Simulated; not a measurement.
## CaAl2Ge2 with Si on a Ge site: unfolded bands

How much of the parent's band structure survives the defect in CaAl2Ge2 with Si on a Ge site?

Program: an electronic-structure code. Level of theory: DFT, r2SCAN, plane-wave PAW, default files, scalar-relativistic. Results are calculated unless marked as measured.

Report form: the programs' logs are mostly left out.

**1. The host crystal**

The structure is trigonal, space group P-3m1 (No. 164). Conventional cell: a = 4.176 Å, b = 4.176 Å, c = 7.177 Å, α = 90.00°, β = 90.00°, γ = 120.00°. Ge has 4 Al at 2.53 to 2.63 Å and 3 Ca at 3.06 Å nearest. Ca has 6 Ge at 3.06 Å nearest. Al has 4 Ge at 2.53 to 2.63 Å nearest. Farther neighbours are not listed.

**2. The host crystal**

The perfect host is the reference for the supercell.

Contents of input.yaml:

```yaml
crystal:
  lattice:
    - [4.1759, 0.0, 0.0]
    - [-2.08795, 3.6164354837, 0.0]
    - [0.0, 0.0, 7.1767]
  atoms:
    - { symbol: Ge, position: [0.6666666667, 0.3333333333, 0.73783] }
    - { symbol: Ge, position: [0.3333333333, 0.6666666667, 0.26217] }
    - { symbol: Ca, position: [0.0, 0.0, 0.0] }
    - { symbol: Al, position: [0.6666666667, 0.3333333333, 0.3707] }
    - { symbol: Al, position: [0.3333333333, 0.6666666667, 0.6293] }
kpoints:
  mp_grid: { grid: [12, 12, 6] }
  band_path:
    path:
      - [0.0, 0.0, 0.0]
      - [0.5, 0.0, 0.0]
      - [0.333333, 0.333333, 0.0]
      - [0.0, 0.0, 0.0]
      - [0.0, 0.0, 0.5]
      - [0.5, 0.0, 0.5]
      - [0.333333, 0.333333, 0.5]
    npoints: 11
scf:
  occupations: { method: fermi_dirac, width: 0.05 }
  n_extra_bands: 12
hamiltonian:
  xc: r2scan
  pseudopotentials: { kind: paw }
output:
  forces: true
  stress: true
  dos:
    projected: true
    de: 0.05
    e_range: [-30, 12]
    nscf_kmesh: { grid: [18, 18, 8] }
  fatbands: true
```

Run with:

```bash
> dft run input.yaml --threads 2 --pin off --max-ram 6144MiB --backend cpu --events-out ev --progress --plain --runs-dir out
```

The job ended after 64 s (2 threads of Arm Neoverse V1, shared host; peak memory 0.94 GiB; 2.1 min of CPU time).

Numbers from this step:

```yaml
free_energy: -11510.7146 eV
energy_at_zero_smearing: -11510.7131 eV
smearing_term_ts: 0.002977 eV
fermi_energy: 8.016 eV
symmetry_operations: 12
pressure: -0.4166 GPa
zero_of_energy: Fermi level
share_of_occupied_states_in_no_projected_shell: 0.0078 of the occupied states in the window
dos_at_the_fermi_level: 0.1427 states/eV/cell
```

Electronic bands along the path, in eV, zero at the Fermi level; # counts the bands kept:

```tsv
point	#5	#6	#7	#8	#9	#10	#11	#12
Γ	-1.57	-0.14	0.12	0.12	0.79	1.61	2.37	2.37
0.55 of the way	-3.17	-2.35	-1.03	-0.99	0.58	2.37	2.71	2.97
M	-3.37	-2.77	-2.43	-1.49	-0.04	2.25	2.58	3.69
0.45 of the way	-3.83	-3.23	-2.40	-2.11	1.42	2.22	3.02	3.25
K	-4.80	-2.77	-2.69	-2.69	1.76	3.03	3.03	3.68
0.45 of the way	-3.68	-3.01	-1.76	-1.09	1.97	2.28	2.85	3.13
Γ	-1.57	-0.14	0.12	0.12	0.79	1.61	2.37	2.37
0.55 of the way	-1.43	-1.43	-0.28	-0.28	0.55	2.16	2.27	2.27
A	-1.25	-1.25	-0.60	-0.60	0.59	2.10	2.13	2.13
0.55 of the way	-2.85	-2.36	-1.77	-0.98	0.88	1.67	2.16	3.10
L	-2.85	-2.80	-1.35	-1.29	0.60	0.69	1.49	2.22
0.55 of the way	-3.94	-2.83	-2.31	-1.54	1.24	1.42	2.37	3.33
H	-4.52	-3.36	-2.00	-2.00	1.46	1.46	3.17	3.84
```

Of the projections kept (Ge s, Ge p, Ca s, Al s, Al p, not projected), the largest for each band there; the rest of the weight can lie on other orbitals:

```tsv
point	#5	#6	#7	#8	#9	#10	#11	#12
Γ	Ge p 0.65	Ge p 0.75	Ge p 0.91	Ge p 0.91	Al s 0.51	not projected 0.59	Al p 0.44	Al p 0.44
M	Ge p 0.59	Ge p 0.51	Ge p 0.59	Ge p 0.73	Al s 0.32	Ge p 0.28	Al p 0.40	not projected 0.79
K	Al p 0.52	Ge p 0.67	Ge p 0.62	Ge p 0.62	Ca s 0.37	not projected 0.48	not projected 0.48	not projected 0.84
Γ	Ge p 0.65	Ge p 0.75	Ge p 0.91	Ge p 0.91	Al s 0.51	not projected 0.59	Al p 0.44	Al p 0.44
A	Ge p 0.59	Ge p 0.59	Ge p 0.86	Ge p 0.86	Al s 0.70	Al s 0.35	Al p 0.55	Al p 0.55
L	Ge p 0.53	Ge p 0.56	Ge p 0.87	Ge p 0.75	Al p 0.43	Al p 0.47	Al s 0.32	Al s 0.29
```

Simulated valence spectra by photon energy, shown to 13 eV, since a deeper line would dwarf them at some energies; the 100 % can be that line's tail at the edge; this run's widths, added to any smearing of the DOS itself: Gaussian 0.1 eV, Lorentzian 0.05 eV plus 0.05 an eV of depth. The intensity by binding energy, zero at the Fermi level; values in % of the maximum within 13 eV:

```tsv
binding energy (eV)	21.2 eV	150 eV	1486.7 eV	5950 eV	9251.7 eV
-1.0	0.684	7.60	2.30	0.729	0.548
-0.5	1.07	8.26	2.76	0.951	0.717
0.0	4.73	11.8	6.23	2.65	1.98
0.5	26.8	30.0	25.9	12.1	8.82
1.0	49.9	51.8	48.5	23.4	17.3
1.5	98.7	98.9	98.8	48.8	36.4
2.0	64.2	77.1	69.8	35.5	27.2
2.5	50.7	70.5	59.9	30.3	23.3
3.0	61.4	90.3	76.3	39.5	30.8
3.5	33.1	56.9	45.4	23.4	18.4
4.0	20.4	43.5	32.9	18.3	15.0
4.5	26.4	57.3	51.9	34.6	30.4
5.0	32.5	68.2	66.8	44.7	39.2
5.5	32.2	67.7	63.6	39.2	33.2
6.0	27.3	60.1	51.1	27.9	22.5
6.5	6.83	26.2	16.0	8.58	7.12
7.0	2.20	19.6	8.77	4.83	4.25
7.5	1.32	20.0	8.60	5.29	4.88
8.0	1.10	22.9	11.2	8.21	7.87
8.5	1.44	32.6	21.9	19.8	19.5
9.0	4.26	84.6	83.2	86.2	86.2
9.5	4.85	82.1	77.4	77.6	77.1
10.0	5.35	74.7	65.7	62.7	61.8
10.5	4.15	58.4	45.2	40.4	39.4
11.0	2.90	51.9	36.5	30.8	29.8
11.5	-	43.8	25.9	20.1	19.2
12.0	-	34.5	13.2	7.80	7.24
12.5	-	33.6	9.94	4.26	3.76
```

Recipe: projected DOS times atomic cross section and asymmetry factor (unpolarised light, 54.7° from the beam), occupied states only, Fermi edge at 300 K, a Lorentzian width of 0.05 eV growing by 0.05 eV per eV of binding energy, and a resolution of 0.1 eV. Curves are cut 10 eV under the photon energy, above any shell that the free atom's threshold puts out of reach, or at the lower edge of the window: 11.2 eV at 21.2 eV, 26.1 eV at 150 eV, 26.1 eV at 1486.7 eV, 26.1 eV at 5950 eV and 26.1 eV at 9251.7 eV. Matrix elements of the solid and inelastic losses aren't modelled, nor non-dipole terms, which matter above 3 keV.

Share of each shell in the spectrum's area (%), by photon energy:

```tsv
shell	21.2 eV	150 eV	1486.7 eV	5950 eV	9251.7 eV
Ge 4s	0.1	0.6	4.1	24.2	37.1
Ge 4p	76.6	0.7	5.3	13.1	14.2
Ge 3d	0.0	90.7	75.6	41.3	28.0
Ca 3p	0.0	7.0	13.4	17.3	15.8
Al 3s	3.3	0.3	1.1	3.2	4.0
Al 3p	3.8	0.5	0.3	0.2	0.2
Ca 3d*	15.8	0.2	0.0	0.0	0.0
```

The DOS rests on a finite mesh, so a small value at the Fermi level is uncertain. At the Fermi level the DOS is 0.14 states/eV a cell, a small value.

**3. Relaxation**

System of this step: Ca4Al8SiGe7. The cell holds 20 atoms: 7 Ge, 1 Si, 4 Ca and 8 Al. Cell: a = 8.303 Å, b = 8.303 Å, c = 8.352 Å, α = 104.6°, β = 104.6°, γ = 119.6°. It derives from CaAl2Ge2. How the cell was made: dopant; site: Ge; dopant: Si. Nearest the centre at fractional (0.702, 0.964, 0.667): Si8 at 0.00 Å, Al14 at 2.53 Å, Al15 at 2.53 Å, Al16 at 2.53 Å, Al20 at 2.63 Å, Ca11 at 3.06 Å, Ca12 at 3.06 Å, Ca9 at 3.06 Å.

Atoms near a foreign or missing neighbour move off the ideal sites, so they are relaxed first.

Contents of input.yaml:

```yaml
crystal:
  lattice:
    - [-2.08795, 3.6164354837, -7.1767]
    - [-2.08795, 3.6164354837, 7.1767]
    - [8.3518, 0.0, 0.0]
  atoms:
    - { symbol: Ge, position: [0.7977516666, 0.5355816666, 0.3333333334] }
    - { symbol: Ge, position: [0.2977516666, 0.0355816666, 0.3333333334] }
    - { symbol: Ge, position: [0.7977516666, 0.5355816666, 0.8333333333] }
    - { symbol: Ge, position: [0.2977516666, 0.0355816666, 0.8333333333] }
    - { symbol: Ge, position: [0.2022483333, 0.4644183334, 0.1666666666] }
    - { symbol: Ge, position: [0.7022483333, 0.9644183334, 0.1666666666] }
    - { symbol: Ge, position: [0.2022483333, 0.4644183334, 0.6666666666] }
    - { symbol: Si, position: [0.7022483333, 0.9644183334, 0.6666666666] }
    - { symbol: Ca, position: [0.0, 0.0, 0.0] }
    - { symbol: Ca, position: [0.5, 0.5, 0.0] }
    - { symbol: Ca, position: [0.0, 0.0, 0.5] }
    - { symbol: Ca, position: [0.5, 0.5, 0.5] }
    - { symbol: Al, position: [0.9813166667, 0.3520166666, 0.3333333334] }
    - { symbol: Al, position: [0.4813166666, 0.8520166666, 0.3333333334] }
    - { symbol: Al, position: [0.9813166667, 0.3520166666, 0.8333333333] }
    - { symbol: Al, position: [0.4813166666, 0.8520166666, 0.8333333333] }
    - { symbol: Al, position: [0.0186833333, 0.6479833334, 0.1666666666] }
    - { symbol: Al, position: [0.5186833333, 0.1479833334, 0.1666666666] }
    - { symbol: Al, position: [0.0186833333, 0.6479833334, 0.6666666666] }
    - { symbol: Al, position: [0.5186833333, 0.1479833334, 0.6666666666] }
kpoints:
  mp_grid: { grid: [6, 6, 6] }
scf:
  occupations: { method: fermi_dirac, width: 0.05 }
  n_extra_bands: 22
hamiltonian:
  xc: r2scan
  pseudopotentials: { kind: paw }
output:
  forces: true
relax:
  f_tol: 0.04
  max_steps: 40
```

Elapsed: 17 min, on 2 threads; peak memory 3.5 GiB.

Relaxation path:

```tsv
step	energy less that of the first step (eV)	largest force component (eV/Å)
1	0.0000	0.3348
2	-0.0128	0.0352
3	-0.0128	0.0351
```

Forces are held to the 2 operations that the run works with; a distortion that breaks them can't arise in this run.

The atoms that moved most (Å):

```tsv
atom	dx	dy	dz	length
Si8	0.000	0.000	0.033	0.033
Al20	0.000	0.000	-0.022	0.022
Al14	0.012	0.007	0.005	0.015
Al16	-0.013	0.007	0.004	0.015
Al15	0.000	-0.014	0.004	0.015
Al19	0.000	0.000	-0.012	0.012
Al17	0.000	0.000	-0.011	0.011
Al18	0.000	0.000	-0.011	0.011
```

The relaxed structure:

```cif
data_structure
_symmetry_space_group_name_H-M 'P 1'
_symmetry_Int_Tables_number 1
_cell_length_a 8.3032
_cell_length_b 8.3032
_cell_length_c 8.3518
_cell_angle_alpha 104.564
_cell_angle_beta 104.564
_cell_angle_gamma 119.612
_cell_volume 433.53
loop_
_atom_site_label
_atom_site_type_symbol
_atom_site_fract_x
_atom_site_fract_y
_atom_site_fract_z
_atom_site_occupancy
Ge1 Ge 0.79780 0.53556 0.33336 1
Ge2 Ge 0.29796 0.03565 0.33361 1
Ge3 Ge 0.79781 0.53501 0.83319 1
Ge4 Ge 0.29818 0.03538 0.83319 1
Ge5 Ge 0.20229 0.46455 0.16661 1
Ge6 Ge 0.70206 0.96432 0.16661 1
Ge7 Ge 0.20229 0.46449 0.66679 1
Si8 Si 0.69994 0.96669 0.66663 1
Ca9 Ca 0.99921 0.99962 0.99883 1
Ca10 Ca 0.50006 0.49984 0.99990 1
Ca11 Ca 0.99925 0.99978 0.50064 1
Ca12 Ca 0.50086 0.50139 0.50064 1
Al13 Al 0.98066 0.35268 0.33334 1
Al14 Al 0.48193 0.85339 0.33532 1
Al15 Al 0.97905 0.35030 0.83232 1
Al16 Al 0.48202 0.85327 0.83232 1
Al17 Al 0.01946 0.64725 0.16673 1
Al18 Al 0.51948 0.14727 0.16673 1
Al19 Al 0.01948 0.64713 0.66661 1
Al20 Al 0.52022 0.14641 0.66662 1
```

Numbers from this step:

```
free energy             : -42378.7064 eV
energy at zero smearing : -42378.7003 eV
smearing term TS        : 0.01208 eV
Fermi energy            : 7.836 eV
symmetry operations     : 2
```

The relaxation ends 0.6 meV an atom lower, with a largest force component of 0.035 eV/Å.

(Continued in part 2 of 2.)

[Logs are printed without paths, hosts, clocks, repeated set-up lines and the standing remarks that a program may print on its own settings, such as how far it seeks lower states.]

[Hosts, paths, dates, database ids (printed as entryN), source tags and the programs' standing remarks are cut or masked in the printed files.]

[Maps of the electrostatic potential energy from the program leave out the sawtooth potential of an applied field or a dipole correction, so their vacuum need not be flat; work functions include it.]
